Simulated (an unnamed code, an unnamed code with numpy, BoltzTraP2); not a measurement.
# MnO2: deformation potentials from strained cells, part 2 of 2

Aim: how do the band edges of MnO2 move and split under small strains? The cell was relaxed beforehand at this level; its volume lies 5.7 % under that of the starting entry.

unnamed code; DFT LDA+U, scalar-relativistic, plane waves, PAW.

So far. Step 5 (Strained cell: uniform, -0.5 %): The pressure is 1.64 GPa.

**9. Strained cell: along z, -0.5 %**

The opposite sign, so that central differences cancel the even orders.

The cell differs from the one that the last finished run ended in (c 4.382 → 4.338 Å).

input.yaml

```yaml
crystal:
  lattice:
    - [2.8498756713, 0.0, 0.0]
    - [-1.4249378357, 2.468064729, 0.0]
    - [0.0, 0.0, 4.3383780535]
  atoms:
    - { symbol: Mn, position: [0.0, 0.0, 0.5], spin: 2.98 }
    - { symbol: O, position: [0.6666666667, 0.3333333333, 0.2856320059] }
    - { symbol: O, position: [0.3333333333, 0.6666666667, 0.7143679941] }
kpoints:
  mp_grid: { grid: [9, 9, 6] }
hamiltonian:
  xc: lda
  hubbard: { sites: [{ species: Mn, l: d, u_eff: 3.9 }] }
scf:
  occupations: { method: gaussian, width: 0.01 }
  n_extra_bands: 6
output:
  forces: true
  stress: true
  eigenvalues: true
  populations: true
  eigenstates:
    kpoints:
      - [-0.296150691, 0.296150691, -0.310992184]
      - [0.0, -0.296150691, -0.310992184]
      - [-0.296150691, 0.0, 0.310992184]
      - [0.406884323, 0.296557838, 0.0]
      - [-0.296557838, -0.296557838, 0.0]
      - [-0.296557838, -0.406884323, 0.0]
      - [-0.146259684, 0.107089684, -0.477861585]
      - [-0.03917, -0.107089684, -0.477861585]
      - [-0.146259684, 0.03917, 0.477861585]
      - [-0.03917, 0.146259684, 0.477861585]
      - [-0.107089684, -0.03917, 0.477861585]
      - [0.107089684, -0.146259684, 0.477861585]
  write_potential: true
  volumetric_format: npy
magnetization:
  spin_polarized: true
relax:
  adjacent_minimum: "off"
  f_tol: 0.002
  max_steps: 30
```

Run with:

```console
$ dft run input.yaml --threads 2 --pin off --max-ram 5120MiB --backend cpu --events-out ev --progress --plain --runs-dir out
```

Run time: 13 s. Hardware: 2 threads of Arm Neoverse V2, shared host; peak memory 0.37 GiB.

From the run's Fermi level; bands 1 to 27 are filled; both spin channels merged, filled and empty levels each in order. Levels at the listed points:

| k1 | k2 | k3 | band 25 (eV) | band 26 (eV) | band 27 (eV) | band 28 (eV) | band 29 (eV) | band 30 (eV) |
| --- | --- | --- | --- | --- | --- | --- | --- | --- |
| -0.2962 | 0.2962 | -0.311 | -1.825 | -1.435 | -1.044 | 0.7959 | 1.857 | 2.023 |
| 0 | -0.2962 | -0.311 | -1.825 | -1.435 | -1.044 | 0.7959 | 1.857 | 2.023 |
| -0.2962 | 0 | 0.311 | -1.825 | -1.435 | -1.044 | 0.7959 | 1.857 | 2.023 |
| 0.4069 | 0.2966 | 0 | -2.741 | -2.214 | -1.6 | 1.225 | 1.352 | 1.904 |
| -0.2966 | -0.2966 | 0 | -2.741 | -2.214 | -1.6 | 1.225 | 1.352 | 1.904 |
| -0.2966 | -0.4069 | 0 | -2.741 | -2.214 | -1.6 | 1.225 | 1.352 | 1.904 |
| -0.1463 | 0.1071 | -0.4779 | -2.147 | -1.647 | -0.8546 | 1.7 | 1.814 | 1.844 |
| -0.0392 | -0.1071 | -0.4779 | -2.147 | -1.647 | -0.8546 | 1.7 | 1.814 | 1.844 |
| -0.1463 | 0.0392 | 0.4779 | -2.147 | -1.647 | -0.8546 | 1.7 | 1.814 | 1.844 |
| -0.0392 | 0.1463 | 0.4779 | -2.147 | -1.647 | -0.8546 | 1.7 | 1.814 | 1.844 |
| -0.1071 | -0.0392 | 0.4779 | -2.147 | -1.647 | -0.8546 | 1.7 | 1.814 | 1.844 |
| 0.1071 | -0.1463 | 0.4779 | -2.147 | -1.647 | -0.8546 | 1.7 | 1.814 | 1.844 |

**10. Deformation potentials**

Levels of different cells share no zero. Differences between bands need none; single edges are taken against the potential at the nuclei.

This step: DFT LDA+U, scalar-relativistic, plane waves, PAW (unnamed code with numpy post-processing).

Numbers from this step:

| Quantity | Value |
| --- | --- |
| modulus for uniform scaling (Voigt) | 105.4 GPa |
| conduction volume potential | -3.186 eV, from the electrostatic potential at the nuclei |
| valence volume potential | -1.86 eV, from the electrostatic potential at the nuclei |
| longitudinal constants | 362.7, 362.7, 35.2 GPa, along x, y and z of the run's Cartesian frame, ions relaxed |
| effective acoustic potentials | 3.97, 1.94 eV, electrons and holes, as the scattering model takes them: the volume part, with a shear part where a uniaxial potential or b and d were obtained; below cubic symmetry the r.m.s. over the strain directions that were run, each counted once |
| bulk modulus | 33.3 GPa |
| volume deformation potential of the gap | -1.326 eV, dE_gap/dlnV |
| pressure coefficient of the gap | -63.9 meV/GPa |

Central differences at +-0.005; hydro per unit volume strain; mean over a degenerate set; potential at the nuclei: smooth potential under a Gaussian of 0.2 Å, mean over atoms; neither reference gives absolute potentials. Deformation, by row:

| strain | band | point | kx (Å⁻¹) | ky (Å⁻¹) | kz (Å⁻¹) | dE/d(strain), from the electrostatic potential at the nuclei (eV) | the same from the deepest semicore band (eV) | lowest branch less the mean (eV) | highest branch less the mean (eV) |
| --- | --- | --- | --- | --- | --- | --- | --- | --- | --- |
| hydro | conduction | (0,0.3,0.31) | -0.653 | 0.377 | -0.448 | -3.186 | - | - | - |
| hydro | conduction | Γ-K 0.89 | -1.308 | 0 | 0 | -2.457 | - | - | - |
| hydro | valence | (0.04,0.11,0.48) | -0.322 | 0.086 | -0.689 | -1.86 | - | - | - |
| xx | conduction | (0,0.3,0.31) | -0.653 | 0.377 | -0.448 | -6.633 | - | - | - |
| xx | conduction | (0,0.3,0.31) | 0 | -0.754 | -0.448 | -2.184 | - | - | - |
| xx | conduction | Γ-K 0.89 | -1.308 | 0 | 0 | -1.05 | - | - | - |
| xx | conduction | Γ-K 0.89 | -0.654 | -1.132 | 0 | -5.729 | - | - | - |
| xx | valence | (0.04,0.11,0.48) | -0.322 | 0.086 | -0.689 | -2.576 | - | - | - |
| xx | valence | (0.04,0.11,0.48) | -0.086 | -0.322 | -0.689 | -1.034 | - | - | - |
| xx | valence | (0.04,0.11,0.48) | -0.236 | -0.236 | 0.689 | -1.821 | - | - | - |
| zz | conduction | (0,0.3,0.31) | -0.653 | 0.377 | -0.448 | 0.73 | - | - | - |
| zz | conduction | Γ-K 0.89 | -1.308 | 0 | 0 | 0.948 | - | - | - |
| zz | valence | (0.04,0.11,0.48) | -0.322 | 0.086 | -0.689 | -1.954 | - | - | - |

One per cent more volume, by uniform scaling, moves the gap of 1.66 eV by -13 meV.

**11. What came out**

```
modulus for uniform scaling (Voigt)     : 105.4 GPa
conduction volume potential             : -3.186 eV, from the electrostatic potential at the nuclei
valence volume potential                : -1.86 eV, from the electrostatic potential at the nuclei
longitudinal constants                  : 362.7, 362.7, 35.2 GPa, along x, y and z of the run's Cartesian frame, ions relaxed
effective acoustic potentials           : 3.97, 1.94 eV, electrons and holes, as the scattering model takes them: the volume part, with a shear part where a uniaxial potential or b and d were obtained; below cubic symmetry the r.m.s. over the strain directions that were run, each counted once
bulk modulus                            : 33.3 GPa
volume deformation potential of the gap : -1.326 eV, dE_gap/dlnV
pressure coefficient of the gap         : -63.9 meV/GPa
```

**Reading.** The gap changes by -1.33 eV per unit of uniform volume strain, and by -64 meV per GPa of hydrostatic pressure. Uniform shrinking of the cell opens the gap. Pressure strains the axes unevenly, the soft one most, so the pressure coefficient follows from the strain along each axis and is not the volume potential over the bulk modulus. Differences between bands need no reference. Shifts of a single edge depend on the reference, and the one used here is not absolute. The cell carries a net moment that comes from the starting order; the ground state may order otherwise, with other bands. Heavy hole masses rest on level differences of a few meV, which the changing plane-wave count disturbs at this cutoff; they can be off by a quarter. Below cubic symmetry pressure strains the axes unequally, so the pressure coefficient is built from the potentials along the axes and differs from −a/B. With a net moment the two band edges can belong to opposite spins, so this gap need not be an optical one.

[Launcher and loader lines and one remark on files are left out of these logs.]

[Logs are printed without paths, hosts, clocks, repeated set-up lines and the standing remarks that a program may print on its own settings, such as how far it seeks lower states.]

[Hosts, paths, dates, database ids (printed as entryN), source tags and the programs' standing remarks are cut or masked in the printed files.]
